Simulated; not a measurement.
## Site preference of F in place of O in a frame of glassy nearly rigid 91GeO2-6Al2O3-3Sc2O3 (mol %) from 2500 K (102 atoms)

Aim: make F in place of O at several sites of a frame of glassy nearly rigid 91GeO2-6Al2O3-3Sc2O3 (mol %) from 2500 K (102 atoms), relax each, and compare their energies.

Program: an electronic-structure code. Level of theory: Kohn-Sham DFT, PBE, PAW (set soft_2), plane waves. Results are calculated unless marked as measured.

### 1. Set-up

The cell holds 102 atoms: 29 Ge, 4 Al, 2 Sc and 67 O. Cell: a = 11.569 Å, b = 11.569 Å, c = 11.569 Å, α = 90.0°, β = 90.0°, γ = 90.0°. 102 atoms (29 Ge, 4 Al, 2 Sc, 67 O) placed at random at 3.62 g/cm³, melted at 4000 K for 10 ps at fixed volume with the Morse and Coulomb pair potential with partial charges (Pedone, Malavasi, Menziani, Cormack and Segre, J. Phys. Chem. B 110, 11780 (2006)). Snapshot at the end of a hold of 10 ps at 2500 K and fixed volume.

What the set-up can't give: The network of bonds at the start is that of the classical potential that made the cell, and needn't be the one that DFT or experiment would give. Only the Γ point is sampled, in a cell whose shortest periodic width is 12 Å.

### 2. Single point at the start

The forces at the start show how far the geometry lies from a minimum of this functional.

input.yaml reads:

```yaml
crystal:
  lattice:
    - [11.5695, 0.0, 0.0]
    - [0.0, 11.5695, 0.0]
    - [0.0, 0.0, 11.5695]
  atoms:
    - { symbol: Ge, position: [0.1013, 0.65934, 0.93309] }
    - { symbol: Ge, position: [0.87944, 0.54348, 0.13712] }
    - { symbol: Ge, position: [0.75146, 0.34059, 0.58359] }
    - { symbol: Ge, position: [0.5093, 0.21111, 0.0064] }
    - { symbol: Ge, position: [0.81379, 0.53688, 0.43609] }
    - { symbol: Ge, position: [0.70242, 0.12979, 0.21116] }
    - { symbol: Ge, position: [0.17753, 0.23991, 0.58343] }
    - { symbol: Ge, position: [0.69427, 0.91371, 0.82993] }
    - { symbol: Ge, position: [0.37478, 0.84382, 0.44026] }
    - { symbol: Ge, position: [0.96055, 0.01436, 0.95077] }
    - { symbol: Ge, position: [0.59348, 0.36702, 0.78691] }
    - { symbol: Ge, position: [0.28269, 0.35261, 0.02061] }
    - { symbol: Ge, position: [0.46339, 0.15377, 0.33822] }
    - { symbol: Ge, position: [0.85897, 0.08539, 0.67866] }
    - { symbol: Ge, position: [0.463, 0.20863, 0.59536] }
    - { symbol: Ge, position: [0.99129, 0.27854, 0.13081] }
    - { symbol: Ge, position: [0.01883, 0.77248, 0.70322] }
    - { symbol: Ge, position: [0.65045, 0.77179, 0.39156] }
    - { symbol: Ge, position: [0.19666, 0.43751, 0.76503] }
    - { symbol: Ge, position: [0.63695, 0.61895, 0.97114] }
    - { symbol: Ge, position: [0.08403, 0.6067, 0.49571] }
    - { symbol: Ge, position: [0.29308, 0.88387, 0.16678] }
    - { symbol: Ge, position: [0.23136, 0.98753, 0.66033] }
    - { symbol: Ge, position: [0.45839, 0.01462, 0.81663] }
    - { symbol: Ge, position: [0.42434, 0.60595, 0.59002] }
    - { symbol: Ge, position: [0.18414, 0.23079, 0.32111] }
    - { symbol: Ge, position: [0.39047, 0.59266, 0.11379] }
    - { symbol: Ge, position: [0.7383, 0.84944, 0.13443] }
    - { symbol: Ge, position: [0.90868, 0.87387, 0.47783] }
    - { symbol: Al, position: [0.99715, 0.8454, 0.24434] }
    - { symbol: Al, position: [0.3301, 0.47306, 0.3855] }
    - { symbol: Al, position: [0.69374, 0.63894, 0.6719] }
    - { symbol: Al, position: [0.23004, 0.90544, 0.93232] }
    - { symbol: Sc, position: [0.57583, 0.4555, 0.37286] }
    - { symbol: Sc, position: [0.9343, 0.12237, 0.41375] }
    - { symbol: O, position: [0.65119, 0.77523, 0.25427] }
    - { symbol: O, position: [0.80463, 0.18023, 0.29095] }
    - { symbol: O, position: [0.8801, 0.81039, 0.17056] }
    - { symbol: O, position: [0.94321, 0.04042, 0.80829] }
    - { symbol: O, position: [0.51264, 0.31528, 0.34258] }
    - { symbol: O, position: [0.02211, 0.74133, 0.40145] }
    - { symbol: O, position: [0.73995, 0.99455, 0.16734] }
    - { symbol: O, position: [0.08862, 0.23393, 0.46748] }
    - { symbol: O, position: [0.72038, 0.32895, 0.73844] }
    - { symbol: O, position: [0.26999, 0.34764, 0.27467] }
    - { symbol: O, position: [0.55331, 0.32343, 0.91821] }
    - { symbol: O, position: [0.20538, 0.75236, 0.95384] }
    - { symbol: O, position: [0.08852, 0.9666, 0.9546] }
    - { symbol: O, position: [0.34085, 0.73274, 0.14342] }
    - { symbol: O, position: [0.30296, 0.88716, 0.32114] }
    - { symbol: O, position: [0.76456, 0.87872, 0.4331] }
    - { symbol: O, position: [0.16748, 0.11493, 0.64167] }
    - { symbol: O, position: [0.20753, 0.53299, 0.46181] }
    - { symbol: O, position: [0.49301, 0.11019, 0.46224] }
    - { symbol: O, position: [0.04324, 0.19578, 0.25776] }
    - { symbol: O, position: [0.13217, 0.35746, 0.65674] }
    - { symbol: O, position: [0.54808, 0.09428, 0.25286] }
    - { symbol: O, position: [0.3785, 0.70744, 0.50117] }
    - { symbol: O, position: [0.10996, 0.89656, 0.70263] }
    - { symbol: O, position: [0.72901, 0.04526, 0.74264] }
    - { symbol: O, position: [0.43595, 0.50218, 0.4955] }
    - { symbol: O, position: [0.08798, 0.67145, 0.6227] }
    - { symbol: O, position: [0.74539, 0.56991, 0.0581] }
    - { symbol: O, position: [0.52682, 0.84882, 0.42381] }
    - { symbol: O, position: [0.62753, 0.19282, 0.0993] }
    - { symbol: O, position: [0.3258, 0.56302, 0.68544] }
    - { symbol: O, position: [0.74512, 0.40835, 0.43742] }
    - { symbol: O, position: [0.97512, 0.95454, 0.35318] }
    - { symbol: O, position: [0.2833, 0.51143, 0.06168] }
    - { symbol: O, position: [0.3044, 0.13487, 0.31609] }
    - { symbol: O, position: [0.44933, 0.31663, 0.72023] }
    - { symbol: O, position: [0.33001, 0.94329, 0.05241] }
    - { symbol: O, position: [0.29068, 0.90827, 0.55992] }
    - { symbol: O, position: [0.29802, 0.98058, 0.82616] }
    - { symbol: O, position: [0.63483, 0.55088, 0.83146] }
    - { symbol: O, position: [0.473, 0.11525, 0.92344] }
    - { symbol: O, position: [0.91636, 0.40002, 0.1113] }
    - { symbol: O, position: [0.50992, 0.60438, 0.03647] }
    [... 18 atom lines left out ...]
    - { symbol: O, position: [0.94998, 0.14761, 0.02853] }
    - { symbol: O, position: [0.66183, 0.77027, 0.00211] }
    - { symbol: O, position: [0.56872, 0.6062, 0.61676] }
    - { symbol: O, position: [0.44948, 0.55382, 0.24238] }
    - { symbol: O, position: [0.89754, 0.79187, 0.6076] }
    - { symbol: O, position: [0.55979, 0.92133, 0.83986] }
kpoints:
  mp_grid: { grid: [1, 1, 1] }
hamiltonian:
  xc: pbe
scf:
  occupations: { method: fermi_dirac, width: 0.215 }
output:
  forces: true
```

The run is started by

```bash
$ dft run input.yaml --threads 4 --pin off --max-ram 8192MiB --backend cpu --events-out ev --progress --plain --runs-dir out
```

Numbers of over 12 decimals in the logs are rounded to 6 here.

Output:

```text
band count auto-derived: 545 (N_el = 842.0; filled up to band 421; 523 by the electrons, moments and atoms)
[...]
Pseudopotentials: kind: paw
Pseudopotential: Ge, paw, valence charge 14, recommended cutoff 420 eV (normal), Ge.paw
Pseudopotential: Al, paw, valence charge 3, recommended cutoff 420 eV (normal), Al.paw
Pseudopotential: Sc, paw, valence charge 11, recommended cutoff 420 eV (normal), Sc.paw
Pseudopotential: O, paw, valence charge 6, recommended cutoff 420 eV (normal), O.paw
[... 5 lines on functional and potentials left out ...]
Crystal: 102 atoms, lattice volume = 1548.616 Å³
Basis set: ecut = 420 eV, 30215 PW (Γ), exchange–correlation on 160×160×160 points (8 copies of the dense FFT grid, shifted against one another)
Bands: 545, of which v1, the nominal top of the filled ones, is band 421 counted from 1 (420 counted from 0)
Symmetry: 1 space group operations
Space group: P1 (ITA 1), of the structure as read, at distance tolerance 1.2e-4 Å
k-points: 1
[... 9 lines on functional and potentials left out ...]
Initial density: superposition of atomic densities (neutral atoms: chi_scale 0, normalization atom), corrected by the library's trained network
Initial wavefunctions: pseudopotential atomic-orbital guess
[...]
SCF iter   1: F=—  HF=-168966.840113 eV  |F-HF|=—  |Δ(HF+E_count)|=         —  Δρ=4.03e-3  dr2=2.70e-1  ethr=1.77e-3  ⟨swp⟩=5.0  Hψ=2180  notcnv=0  defer=20
preconditioner: auto → LDOS  [insulator: Δε(μ)=0.926 eV  Ē_g=20.410 eV  σ=0.215 eV  W_gap=0.76  n_scr=388 (ndim 8)  ℏωp=27.3 eV  f_vac=0.235  D(μ)=3.23/eV (n_scr^D=6)  ε∞_Penn≈2.8  β→1.0]
[...]
SCF iter   8: F=—  HF=-168966.818167 eV  |F-HF|=—  |Δ(HF+E_count)|=   3.70e-6  Δρ=7.83e-6  dr2=6.13e-7  ethr=5.14e-10  ⟨swp⟩=2.0  Hψ=910  notcnv=0  defer=24
SCF iter   9: F=-168966.818168 eV  HF=-168966.818168 eV  |F-HF|=4.03e-8  |Δ(HF+E_count)|=   6.07e-7  Δρ=2.83e-6  dr2=8.51e-8  ethr=1.19e-11  ⟨swp⟩=4.0  Hψ=1563  notcnv=0
SCF 1 converged in 9 iterations: F = -168966.818168 eV  dr2 = 8.51e-8
[...]
SCF converged after 9 iterations
Free energy (F): -168966.818168 eV
Harris-Foulkes:  -168966.818168 eV  (|F-HF|=4.03e-8)
Internal energy: -168966.180488 eV  (E = F + TS)
E sigma→0 (E₀):  -168966.499328 eV
Entropy (-TS):   -0.637680 eV (-6.252 meV/atom)
Fermi energy:    4.626943 eV
--- Per-component energies (eV) ---
[...]
Σ components = -168966.818168   (vs F -168966.818168, Δ=0.00e0)
--- Forces (eV/Å), atoms counted from 1 ---
  atom   1  Ge    -4.45931066    -0.88537763     1.53776263
  atom   2  Ge    -0.57744262     1.83348826    -1.47477448
  atom   3  Ge    -2.62995323     0.53474844     1.75495314
  atom   4  Ge     4.28321970     6.53328006     5.53147583
[...]
atom 102  O     -6.24057089    -2.35265170     1.52465122
  max |Σ_I F_I| component: 1.33e-4 eV/Å
```

Elapsed: 28 s, on 4 threads of Arm Neoverse V1, shared host; peak memory 2.4 GiB; 1.8 min of CPU time.

The r.m.s. force at the start is 2.7 eV/Å.

### 3. Relaxation

With the cell held, the atoms are moved downhill towards a nearby minimum.

input.yaml reads:

```yaml
crystal:
  lattice:
    - [11.5695, 0.0, 0.0]
    - [0.0, 11.5695, 0.0]
    - [0.0, 0.0, 11.5695]
  atoms:
    [... the 102 atom lines of step 2 ...]
kpoints:
  mp_grid: { grid: [1, 1, 1] }
hamiltonian:
  xc: pbe
scf:
  occupations: { method: fermi_dirac, width: 0.215 }
output:
  forces: true
relax:
  f_tol: 0.05
  max_steps: 120
```

Output:

```text
[...]
Crystal: 102 atoms, lattice volume = 1548.616 Å³
Basis set: ecut = 420 eV, 30215 PW (Γ), exchange–correlation on 160×160×160 points (8 copies of the dense FFT grid, shifted against one another)
Bands: 545, of which v1, the nominal top of the filled ones, is band 421 counted from 1 (420 counted from 0)
Symmetry: 1 space group operations
[...]
k-points: 1
[...]
SCF iter   1: F=—  HF=-168966.840113 eV  |F-HF|=—  |Δ(HF+E_count)|=         —  Δρ=4.03e-3  dr2=2.70e-1  ethr=1.77e-3  ⟨swp⟩=5.0  Hψ=2180  notcnv=0  defer=20
[...]
SCF iter   5: F=—  HF=-168966.818125 eV  |F-HF|=—  |Δ(HF+E_count)|=   2.36e-3  Δρ=1.38e-4  dr2=2.51e-4  ethr=1.35e-6  ⟨swp⟩=2.0  Hψ=961  notcnv=0  defer=24
SCF iter   6: F=-168966.818145 eV  HF=-168966.818149 eV  |F-HF|=4.31e-6  |Δ(HF+E_count)|=   2.48e-5  Δρ=5.61e-5  dr2=3.76e-5  ethr=7.42e-9  ⟨swp⟩=2.0  Hψ=1709  notcnv=0
SCF 1 converged in 6 iterations: F = -168966.818145 eV  dr2 = 3.76e-5
[...]
relax step   1: F+E_penalty+E_count = -168966.81814514 eV  Δ(F+E_penalty+E_count) = +0.000e0 eV  max|allowed force component| = 9.951e0 eV/Å  Δτ_max = 0.0000 Å  (6 SCF iters, dr2 threshold 6.25e-5 eV, accepted)
[...]
relax step   2: F+E_penalty+E_count = -168984.53076256 eV  Δ(F+E_penalty+E_count) = -1.771e1 eV  max|allowed force component| = 4.978e0 eV/Å  Δτ_max = 0.1946 Å  (9 SCF iters, dr2 threshold 1.00e-4 eV, accepted)
[...]
relax step   3: F+E_penalty+E_count = -168995.32616385 eV  Δ(F+E_penalty+E_count) = -1.080e1 eV  max|allowed force component| = 1.563e0 eV/Å  Δτ_max = 0.1949 Å  (8 SCF iters, dr2 threshold 1.00e-4 eV, accepted)
relax step   4: F+E_penalty+E_count = -168998.89470972 eV  Δ(F+E_penalty+E_count) = -3.569e0 eV  max|allowed force component| = 1.018e0 eV/Å  Δτ_max = 0.1949 Å  (8 SCF iters, dr2 threshold 1.00e-4 eV, accepted)
relax step   5: F+E_penalty+E_count = -169000.68581701 eV  Δ(F+E_penalty+E_count) = -1.791e0 eV  max|allowed force component| = 7.993e-1 eV/Å  Δτ_max = 0.2000 Å  (7 SCF iters, dr2 threshold 1.00e-4 eV, accepted)
relax step   6: F+E_penalty+E_count = -169002.22445205 eV  Δ(F+E_penalty+E_count) = -1.539e0 eV  max|allowed force component| = 5.332e-1 eV/Å  Δτ_max = 0.2000 Å  (8 SCF iters, dr2 threshold 1.00e-4 eV, accepted)
relax step   7: F+E_penalty+E_count = -169003.06345795 eV  Δ(F+E_penalty+E_count) = -8.390e-1 eV  max|allowed force component| = 6.196e-1 eV/Å  Δτ_max = 0.1946 Å  (7 SCF iters, dr2 threshold 1.00e-4 eV, accepted)
relax step   8: F+E_penalty+E_count = -169003.43871875 eV  Δ(F+E_penalty+E_count) = -3.753e-1 eV  max|allowed force component| = 2.514e-1 eV/Å  Δτ_max = 0.2000 Å  (7 SCF iters, dr2 threshold 1.00e-4 eV, accepted)
relax step   9: F+E_penalty+E_count = -169003.69116724 eV  Δ(F+E_penalty+E_count) = -2.524e-1 eV  max|allowed force component| = 2.172e-1 eV/Å  Δτ_max = 0.2000 Å  (8 SCF iters, dr2 threshold 1.04e-5 eV, accepted)
relax step  10: F+E_penalty+E_count = -169003.84340411 eV  Δ(F+E_penalty+E_count) = -1.522e-1 eV  max|allowed force component| = 1.813e-1 eV/Å  Δτ_max = 0.2000 Å  (8 SCF iters, dr2 threshold 7.77e-6 eV, accepted)
relax step  11: F+E_penalty+E_count = -169003.94480114 eV  Δ(F+E_penalty+E_count) = -1.014e-1 eV  max|allowed force component| = 2.202e-1 eV/Å  Δτ_max = 0.2000 Å  (7 SCF iters, dr2 threshold 2.29e-5 eV, accepted)
relax step  12: F+E_penalty+E_count = -169003.95636510 eV  Δ(F+E_penalty+E_count) = -1.156e-2 eV  max|allowed force component| = 3.382e-1 eV/Å  Δτ_max = 0.1950 Å  (7 SCF iters, dr2 threshold 3.38e-5 eV, accepted)
relax step  13: F+E_penalty+E_count = -169004.09577745 eV  Δ(F+E_penalty+E_count) = -1.394e-1 eV  max|allowed force component| = 1.766e-1 eV/Å  Δτ_max = 0.2000 Å  (6 SCF iters, dr2 threshold 1.00e-4 eV, accepted)
relax step  14: F+E_penalty+E_count = -169004.13698803 eV  Δ(F+E_penalty+E_count) = -4.121e-2 eV  max|allowed force component| = 1.028e-1 eV/Å  Δτ_max = 0.2000 Å  (7 SCF iters, dr2 threshold 8.50e-6 eV, accepted)
relax step  15: F+E_penalty+E_count = -169004.14311993 eV  Δ(F+E_penalty+E_count) = -6.132e-3 eV  max|allowed force component| = 1.037e-1 eV/Å  Δτ_max = 0.2000 Å  (8 SCF iters, dr2 threshold 2.88e-6 eV, accepted)
relax step  16: F+E_penalty+E_count = -169004.14819911 eV  Δ(F+E_penalty+E_count) = -5.079e-3 eV  max|allowed force component| = 7.468e-2 eV/Å  Δτ_max = 0.0685 Å  (7 SCF iters, dr2 threshold 3.64e-6 eV, accepted)
relax step  17: F+E_penalty+E_count = -169004.15256146 eV  Δ(F+E_penalty+E_count) = -4.362e-3 eV  max|allowed force component| = 2.688e-2 eV/Å  Δτ_max = 0.0480 Å  (7 SCF iters, dr2 threshold 2.89e-6 eV, accepted)
[...]
relax step  18: F+E_penalty+E_count = -169004.15256171 eV  Δ(F+E_penalty+E_count) = -2.516e-7 eV  max|allowed force component| = 2.680e-2 eV/Å  Δτ_max = 0.0000 Å  (3 SCF iters, accepted)
SCF converged after 3 iterations
Free energy (F): -169004.152562 eV
[...]
Internal energy: -169004.074978 eV  (E = F + TS)
E sigma→0 (E₀):  -169004.113770 eV
Entropy (-TS):   -0.077584 eV (-0.761 meV/atom)
Fermi energy:    4.578465 eV
[...]
Σ components = -169004.152562   (vs F -169004.152562, Δ=0.00e0)
--- Forces (eV/Å), atoms counted from 1 ---
  atom   1  Ge    -0.00533569    -0.01151245    -0.00073527
  atom   2  Ge    -0.00398064     0.00331907     0.00612295
  atom   3  Ge     0.02249210    -0.00448560     0.00492755
  atom   4  Ge    -0.01239016    -0.00268056     0.02545880
[...]
atom 102  O     -0.00606824     0.00133929    -0.00312137
  max |Σ_I F_I| component: 1.16e-4 eV/Å
--- Relaxed structure (18 steps of the walk, 18 accepted, 0 SCFs on fresh bases) ---
  F+E_penalty+E_count = -169004.15256171 eV   max|allowed force component| = 2.680e-2 eV/Å
  atoms:
    - { symbol: Ge, position: [0.079850, 0.646807, 0.925884] }
    - { symbol: Ge, position: [0.896610, 0.509466, 0.101519] }
    - { symbol: Ge, position: [0.729781, 0.374933, 0.594916] }
    - { symbol: Ge, position: [0.519045, 0.232083, 0.034140] }
[...]
- { symbol: O, position: [0.572449, 0.919356, 0.832763] }
```

The job ended after 5.8 min (4 threads; peak memory 2.4 GiB).

The relaxation converged after 18 steps, 37.3 eV below its start, with a largest force component of 0.027 eV/Å.

### 4. Single point at the relaxed geometry

One more single point at the end of the walk gives the fuller output and checks the residual forces.

input.yaml reads:

```yaml
crystal:
  lattice:
    - [11.5695, 0.0, 0.0]
    - [0.0, 11.5695, 0.0]
    - [0.0, 0.0, 11.5695]
  atoms:
    - { symbol: Ge, position: [0.07985, 0.64681, 0.92588] }
    - { symbol: Ge, position: [0.89661, 0.50947, 0.10152] }
    - { symbol: Ge, position: [0.72978, 0.37493, 0.59492] }
    - { symbol: Ge, position: [0.51905, 0.23208, 0.03414] }
    - { symbol: Ge, position: [0.80798, 0.54084, 0.37493] }
    - { symbol: Ge, position: [0.67542, 0.09257, 0.20695] }
    [... 90 atom lines left out ...]
    - { symbol: O, position: [0.94133, 0.14318, 0.02654] }
    - { symbol: O, position: [0.70168, 0.74471, 0.00657] }
    - { symbol: O, position: [0.5307, 0.62363, 0.63349] }
    - { symbol: O, position: [0.41743, 0.53956, 0.28402] }
    - { symbol: O, position: [0.93572, 0.84778, 0.62196] }
    - { symbol: O, position: [0.57245, 0.91936, 0.83276] }
kpoints:
  mp_grid: { grid: [1, 1, 1] }
hamiltonian:
  xc: pbe
scf:
  occupations: { method: fermi_dirac, width: 0.215 }
output:
  forces: true
  stress: true
  populations: true
  dos:
    method: { smearing: { sigma: 0.15 } }
    de: 0.1
    projected: { site_lists: { Al: [Al], Ge: [Ge], O: [O], Sc: [Sc] } }
  eigenvalues: true
  write_density: true
  write_potential: true
  volumetric_format: npy
```

Output:

```text
[...]
Crystal: 102 atoms, lattice volume = 1548.616 Å³
Basis set: ecut = 420 eV, 30215 PW (Γ), exchange–correlation on 160×160×160 points (8 copies of the dense FFT grid, shifted against one another)
Bands: 545, of which v1, the nominal top of the filled ones, is band 421 counted from 1 (420 counted from 0)
Symmetry: 1 space group operations
[...]
k-points: 1
[...]
SCF iter   1: F=—  HF=-169004.149359 eV  |F-HF|=—  |Δ(HF+E_count)|=         —  Δρ=2.50e-3  dr2=1.05e-1  ethr=1.77e-3  ⟨swp⟩=5.0  Hψ=2180  notcnv=0  defer=11
[...]
SCF iter   9: F=-169004.152556 eV  HF=-169004.152556 eV  |F-HF|=2.33e-9  |Δ(HF+E_count)|=   4.97e-8  Δρ=2.14e-6  dr2=6.79e-8  ethr=1.19e-11  ⟨swp⟩=13.0  Hψ=3901  notcnv=0
SCF 1 converged in 9 iterations: F = -169004.152556 eV  dr2 = 6.79e-8
[...]
WARN: The input density's exchange-correlation potential varies sharply where the density is thin. Do not read a vacuum level from v_tot or v_xc, or from such a field of the output density. On a cell that repeats whose density bears no net charge and no dipole along the vacuum's axis use v_es (v_loc + v_h of the components); [...]
SCF converged after 9 iterations
Free energy (F): -169004.152556 eV
[...]
Internal energy: -169004.074959 eV  (E = F + TS)
E sigma→0 (E₀):  -169004.113757 eV
Entropy (-TS):   -0.077597 eV (-0.761 meV/atom)
Fermi energy:    4.578534 eV
[...]
--- Forces (eV/Å), atoms counted from 1 ---
  atom   1  Ge    -0.00492426    -0.01238027     0.00079113
  atom   2  Ge    -0.00577907     0.00188799     0.00652974
  atom   3  Ge     0.02211510    -0.00510494     0.00398296
  atom   4  Ge    -0.01507589    -0.00193533     0.02574217
  atom   5  Ge    -0.01005285     0.00456377    -0.01829201
  atom   6  Ge    -0.00945765    -0.00960932     0.00369128
  atom   7  Ge     0.02162931     0.00467921     0.00055360
  atom   8  Ge     0.00716797     0.01199722    -0.00173522
  atom   9  Ge     0.00691908    -0.00374493    -0.00565790
  atom  10  Ge    -0.00869847     0.00139360    -0.00274633
  atom  11  Ge    -0.00691243     0.00243991    -0.02027154
  atom  12  Ge     0.01510319    -0.01077157     0.00964891
  atom  13  Ge     0.00133580     0.00076836    -0.00069363
  atom  14  Ge     0.00290048     0.00625576    -0.00680393
[...]
atom 101  O      0.00225328     0.00597930     0.00271977
  atom 102  O     -0.00718356     0.00128818    -0.00256780
  max |Σ_I F_I| component: 8.03e-5 eV/Å
--- Stress (GPa, compression-positive) ---
       -2.167949      -0.435571      -1.110291
       -0.435572      -2.067529      -1.273527
       -1.110292      -1.273529      -0.838964
  P = ⅓ Tr σ = -1.6915 GPa (-16.915 kbar)
--- Band table (eV) ---
[...]
--- Löwdin populations: 102 sites ---
  site symbol       q [e]
     0     Ge     12.4052
     1     Ge     12.3981
     2     Ge     12.4795
[...]
101      O      6.7192
  spilling = 0.005246 (of n_electrons = 842.000000)
```

Wall time 46 s (4 threads); peak memory 2.5 GiB.

The program notes that the exchange-correlation potential is rough where the density is thin.

Numbers from this run:

| Item | Value |
| --- | --- |
| free energy | -169004.1526 eV |
| free energy per atom | -1656.9035 eV/atom |
| SCF cycles | 9 |
| pressure | -1.691 GPa |
| r.m.s. force component | 0.00761 eV/Å |
| longest force | 0.03271 eV/Å |
| Fermi energy | 4.579 eV |
| gap (highest filled to lowest empty level) | 2.079 eV |
| spilling of the projection | 0.005246 |

(Part 1 of 3 ends here.)

[Logs are printed without paths, hosts, clocks, repeated set-up lines and the standing remarks that a program may print on its own settings, such as how far it seeks lower states.]

[Hosts, paths, dates, database ids (printed as entryN), source tags and the programs' standing remarks are cut or masked in the printed files.]
